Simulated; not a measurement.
# CaO (Fm-3m): B_Ca, q = 0, part 2 of 2

One charge state (0) of a substitutional impurity in CaO (Fm-3m), run in a cell of 54 host atoms with 1 Ca taken out and 1 B put in.

Plane-wave PAW DFT, r2SCAN; relaxation and single points of a defect supercell.

So far. Step 2 (Geometry, r2SCAN): Among the atoms that came to bonding distance: O28–B51 1.52 Å (from 2.40); O44–B51 1.52 Å (from 2.40); O46–B51 1.52 Å (from 2.40).

**3. Single point on the relaxed structure**

Level of this step: plane-wave PAW DFT, r2SCAN; single point of a neutral defect supercell on the structure relaxed with r2SCAN; PAW set soft_1.

The relaxed structure is kept and the sampling changed to a 2×2×2 shifted mesh. This run also reports how far each state near the gap is spread, and the spin density at the nuclei.

The sampling is now a 2×2×2 shifted mesh.

The input, q0_M1.point/input.yaml:

```yaml
crystal:
  checkpoint: "../q0_M1.relax.run"
  host: checkpoint
basis:
  ecutwfc: 500
  xc_grid: 2
hamiltonian:
  xc: r2scan
  pseudopotentials: { kind: paw, paw: { folder: soft_1 } }
kpoints:
  mp_grid: { grid: [2, 2, 2], shift: [0.5, 0.5, 0.5] }
magnetization:
  spin_polarized: true
  initial_magnetization: 1
  spin_locking: { lock_magnetization: hard }
scf:
  occupations: { method: fermi_dirac, width: 0.01 }
  max_iter: 80
output:
  forces: true
  eigenvalues: true
  charged_corrections:
    epsilon: 3.85
    static_epsilon: 16.67
    defect_position: [0.666667, 0.666667, 0.333333]
  eigenstates: { localisation: true }
  populations: true
  efg: {}
checkpoint:
  read: "../q0_M1.relax.run"
  write: "../q0_M1.point.run"
  compress: false
  write_wavefunctions: false
  write_every: 100000
```

Launch:

```bash
$ dft run input.yaml --threads 4 --pin off --max-ram 7536MiB --backend cpu --events-out ev --progress --plain --runs-dir out
```

Numbers of over 12 decimals in the logs are rounded to 6 here.

What it wrote:

```text
[...]
crystal.checkpoint: the structure is that of <dir>, a `relax` run, at its step 12: its result, under r2scan at a charge of 0 e; 54 atoms read, 0 with a starting moment; crystal.structure_sha256 for this input is
[...]
Crystal: 54 atoms, lattice volume = 744.345 Å³
Basis set: ecut = 500 eV, 18883 PW (Γ), exchange–correlation on 150×150×150 points (8 copies of the dense FFT grid, shifted against one another)
Bands: 267, of which v1, the nominal top of the filled ones, is band 213 counted from 1 (212 counted from 0)
Symmetry: 1 space group operations
[...]
k-points: 4 of 8 (time reversal used)
[...]
Stability of the state it starts from, as read at its close in the collinear treatment: not read, because the mixer in use, unlike msr1, does not test its closes by its own steps (another_mixer); its run was given moments
Starting moments: Σ|m| = 1 μB on 54 of 54 sites; this step starts from the density that it was given
[...]
SCF iter  10: F=-62969.384520 eV  HF=-62969.384520 eV  |F-HF|=2.26e-10  |Δ(HF+E_count)|=   1.09e-8  Δρ=4.85e-7 (↑4.85e-7 ↓4.63e-7)  dr2=4.14e-9  dr2_τ=8.33e-11  dr2_m=8.02e-11  M=1.000 μB ∫|m|=1.080 μB  ethr=3.60e-12  ⟨swp⟩=3.0  Hψ=4212  notcnv=0
SCF 1 converged in 10 iterations: F = -62969.384520 eV  dr2 = 4.14e-9
[...]
this state was not tested for a lower state beside it, because the mixer in use, unlike msr1, does not test its closes by its own steps (another_mixer; see scf.mixing.algorithm and scf.lower_state_search)
SCF converged after 10 iterations
Magnetization: 1.0000 μB (213.0000 up, 212.0000 down)
Absolute magnetization: 1.0839 μB (∫|ρ↑−ρ↓|, with the PAW one-centre terms)
[...]
Per-site moments (μB) at R_I (Å): [(0.00173973, 0.906204), (0.00332974, 0.958103), (0.000228322, 0.982054), [... 51 left out ...]
Free energy (F): -62969.384520 eV
[...]
Internal energy: -62969.384520 eV  (E = F + TS)
E sigma→0 (E₀):  -62969.384520 eV
Entropy (-TS):   -0.000000 eV (-0.000 meV/atom)
Fermi energy:    11.542320 (↑ 11.545204, ↓ 9.461097) eV
[...]
--- Forces (eV/Å), atoms counted from 1 ---
  atom   1  Ca     0.00716978    -0.01518282    -0.01215983
  atom   2  O     -0.01971406    -0.00739879     0.00316693
  [... 18 atoms left out ...]
  atom  21  Ca     0.00078841    -0.00139051     0.01261771
  [... 6 atoms left out ...]
  atom  28  O     -0.00813387    -0.01568660    -0.11997208
  [... 3 atoms left out ...]
  atom  32  O     -0.03253881    -0.03080687    -0.03492416
  [... 1 atom left out ...]
  atom  34  O      0.01965922     0.03180258    -0.02268486
  [... 2 atoms left out ...]
  atom  37  Ca     0.00885111     0.00045205     0.00320018
  [... 1 atom left out ...]
  atom  39  Ca     0.00720614    -0.00799697     0.01130587
  [... 4 atoms left out ...]
  atom  44  O     -0.10548014    -0.02155140    -0.01432209
  [... 1 atom left out ...]
  atom  46  O      0.03094609     0.09654176     0.01936545
  [... 3 atoms left out ...]
  atom  50  O     -0.01762222     0.02911000     0.02640546
  atom  51  B      0.05676942    -0.05833565     0.06789821
  [... 3 atoms left out ...]
  max |Σ_I F_I| component: 7.85e-3 eV/Å
--- PAW observables at the nuclei: V_zz in 10²¹ V/m², potentials from the cell's mean, atoms counted from 1 ---
  [... 40 lines on atoms farther from the defect left out ...]
  atom  21  Ca V_zz =    +1.539653   η = 0.8502   by run symmetry: allowed
            electrostatic potential = -2216.504313 V   contact ρ = 41613.939002 e/Å³   contact ρ_s (e/Å³): all electrons +0.025383, valence +0.025222
  [... 12 lines on atoms farther from the defect left out ...]
  atom  28  O  V_zz =    +7.887800   η = 0.2141   by run symmetry: allowed
[...]
atom  32  O  V_zz =    -1.771221   η = 0.0363   by run symmetry: allowed
[...]
atom  34  O  V_zz =    -1.802499   η = 0.0342   by run symmetry: allowed
[...]
atom  37  Ca V_zz =    +1.545610   η = 0.8445   by run symmetry: allowed
[...]
atom  39  Ca V_zz =    +1.581136   η = 0.7504   by run symmetry: allowed
[...]
atom  44  O  V_zz =    +7.889884   η = 0.2136   by run symmetry: allowed
[...]
atom  46  O  V_zz =    +7.874915   η = 0.2127   by run symmetry: allowed
[...]
atom  50  O  V_zz =    -1.801212   η = 0.0338   by run symmetry: allowed
[...]
atom  51  B  V_zz =    -0.453821   η = 0.0483   by run symmetry: allowed
[...]
--- Band table (eV; the first three rows and the last of 8) ---
[...]
[... further k-points left out ...]
--- Löwdin populations: 54 sites ---
  site symbol       q [e]    m [muB]
     0     Ca      8.3334     0.0009
     1      O      7.3659     0.0033
  [... 18 atoms left out ...]
    20     Ca      8.3326     0.0036
  [... 6 atoms left out ...]
    27      O      6.9685     0.0233
  [... 3 atoms left out ...]
    31      O      7.3663     0.0124
  [... 1 atom left out ...]
    33      O      7.3662     0.0130
  [... 2 atoms left out ...]
    36     Ca      8.3327     0.0037
  [... 1 atom left out ...]
    38     Ca      8.3330     0.0040
  [... 4 atoms left out ...]
    43      O      6.9693     0.0235
  [... 1 atom left out ...]
    45      O      6.9711     0.0243
  [... 3 atoms left out ...]
    49      O      7.3661     0.0132
    50      B      2.7772     0.6002
  [... 3 atoms left out ...]
  spilling = 0.018329 (of n_electrons = 425.000000)
```

Wall time 3.8 min (4 threads of Arm Neoverse V1, shared host); peak memory 5.3 GiB.

The column dr2 measures how far the density is from self-consistency, as an energy; F and HF (Harris–Foulkes) agree once it is small.

Under r2SCAN at a 2×2×2 shifted mesh the largest force component on this structure is 0.12 eV/Å, so it isn't at rest in these settings.

From eigenstates.tsv, first k-point; energies on the run's zero. The participation number counts the atoms that a state is spread over, of 54; bands count from 0.

```csv
spin,band,energy (eV),occupation,participation,largest share on,share
down,206,6.900,1.00,14.3,O34,0.15
down,207,6.904,1.00,20.3,O32,0.13
down,208,6.998,1.00,20.6,O34,0.10
down,209,7.033,1.00,19.9,O50,0.11
down,210,7.189,1.00,5.2,O32,0.41
down,211,7.214,1.00,5.6,O50,0.30
down,212,11.922,0.00,43.1,Ca11,0.04
down,213,11.945,0.00,43.0,Ca29,0.04
down,214,11.959,0.00,43.0,Ca11,0.04
down,215,12.291,0.00,38.5,Ca11,0.05
down,216,12.387,0.00,38.2,Ca29,0.07
up,207,6.893,1.00,21.6,O32,0.12
up,208,6.985,1.00,19.2,O34,0.11
up,209,7.016,1.00,19.9,O50,0.11
up,210,7.158,1.00,5.9,O32,0.38
up,211,7.182,1.00,6.5,O50,0.28
up,212,11.315,1.00,4.9,B51,0.42
up,213,11.914,0.00,42.9,Ca11,0.04
up,214,11.937,0.00,43.0,Ca29,0.04
up,215,11.956,0.00,43.1,Ca29,0.04
up,216,12.299,0.00,38.0,Ca11,0.05
up,217,12.383,0.00,38.3,Ca29,0.06
```

Under r2SCAN at the first k-point of a 2×2×2 shifted mesh, the highest filled state is spin up, spread over 5 of 54 atoms, and the lowest empty one, 0.60 eV above it, is spin up, spread over 43 of 54 atoms.

Löwdin populations of the atoms near the centre, and their excess over far atoms of the same element, which can also hold differences between inequivalent host sites (the log counts sites from 0):

```csv
atom,distance from the centre (Å),electrons,excess
B51,0.88,2.777,-
O28,1.94,6.968,-0.397
O44,1.95,6.969,-0.396
O46,1.96,6.971,-0.394
O34,2.64,7.366,0.001
O32,2.65,7.366,0.001
O50,2.65,7.366,0.001
Ca39,3.27,8.333,-0.003
```

The largest moments in the atoms' spheres: B51 0.16, O46 0.02, O44 0.02, O28 0.02, O50 0.02, O34 0.02 μB.

Contact couplings A = (2/3) μ0 ge μB gN μN ρs / (2S h), for each element's most abundant magnetic isotope:

```csv
atom,isotope,distance from the centre (Å),contact spin density (e/Å³),A (MHz)
B51,11B,0.88,2.34,498.2
O28,17O,1.94,0.924,-83.0
O44,17O,1.95,0.920,-82.7
O46,17O,1.96,0.913,-82.0
O50,17O,2.65,0.248,-22.3
O34,17O,2.64,0.245,-22.0
O32,17O,2.65,0.237,-21.3
Ca45,43Ca,3.48,0.297,-13.3
Ca47,43Ca,3.48,0.293,-13.1
Ca9,43Ca,3.48,0.290,-13.0
```

From the caveats of place-levels on the r2SCAN run of this state at a 2×2×2 shifted mesh, each cut to its opening words:

- charge 0 (1 μB): its alignment with the host at atomic sites is doubtful: the cell is too small to show whether the defect's potential has decayed: take a larger one
- charge 0 (1 μB): the far atoms show a dipole or second moment of the defect's charge, for which the correction takes or leaves out 0.243 eV: further moments aren't read, and [...]
- charge 0 (1 μB): flagged: stability check not made

**4. Outcome**

| Property | Result |
| --- | --- |
| charge | 0 |
| total moment | 1.00 μB, locked in the input |
| energy gained in the first finished relaxation of this state as set up | 4.65 eV, from the randomly displaced start |
| largest displacement from the ideal sites | 0.88 Å |
| neighbours of B51 | O 1.52, O 1.52, O 1.52, Ca 2.80, Ca 2.80, Ca 2.80 Å |
| move of B51 off its site | 0.88 Å |
| highest filled state at the first k-point | spin up, spread over 5 of 54 atoms |
| lowest empty state at the first k-point | 0.60 eV above it, spin up, spread over 43 of 54 atoms |
| largest contact hyperfine coupling | 498 MHz (11B, B51) |

In words: At charge 0 the cell relaxes by 4.65 eV from its start (a figure that depends in part on that start) in its first finished relaxation; after the last one (r2SCAN) atoms stand up to 0.88 Å from the ideal sites; at the first k-point the highest filled state is spread over 5 of 54 atoms and the lowest empty one lies 0.60 eV above it. place-levels (r2SCAN) holds charge 0 at 1 μB, and puts (+1/0) at 4.79 eV (no change of the lowest state) and (0/−1) at 3.60 eV (no change of the lowest state) above the valence top, with a gap of 4.20 eV. The energy fell by 4.650 eV from the randomly displaced start; against the sites as typed, B51 ends farthest off, by 0.88 Å, once the mean shift is taken out. B51 ends 0.88 Å from where it was put, so the defect's name tells the start alone. Limits: r2SCAN makes the gap too small and tends to spread out bound carriers; force components of up to 0.12 eV/Å remain in a run at the final settings.

[Logs are printed without paths, hosts, clocks, repeated set-up lines and the standing remarks that a program may print on its own settings, such as how far it seeks lower states.]

[Hosts, paths, dates, database ids (printed as entryN), source tags and the programs' standing remarks are cut or masked in the printed files.]

[A defect's name tells the site on which it was built; relaxed atoms can leave that site.]

[For some hosts the program warned that the k-mesh of the response run may be too coarse for force constants and the static dielectric constant; such warnings are not shown here.]
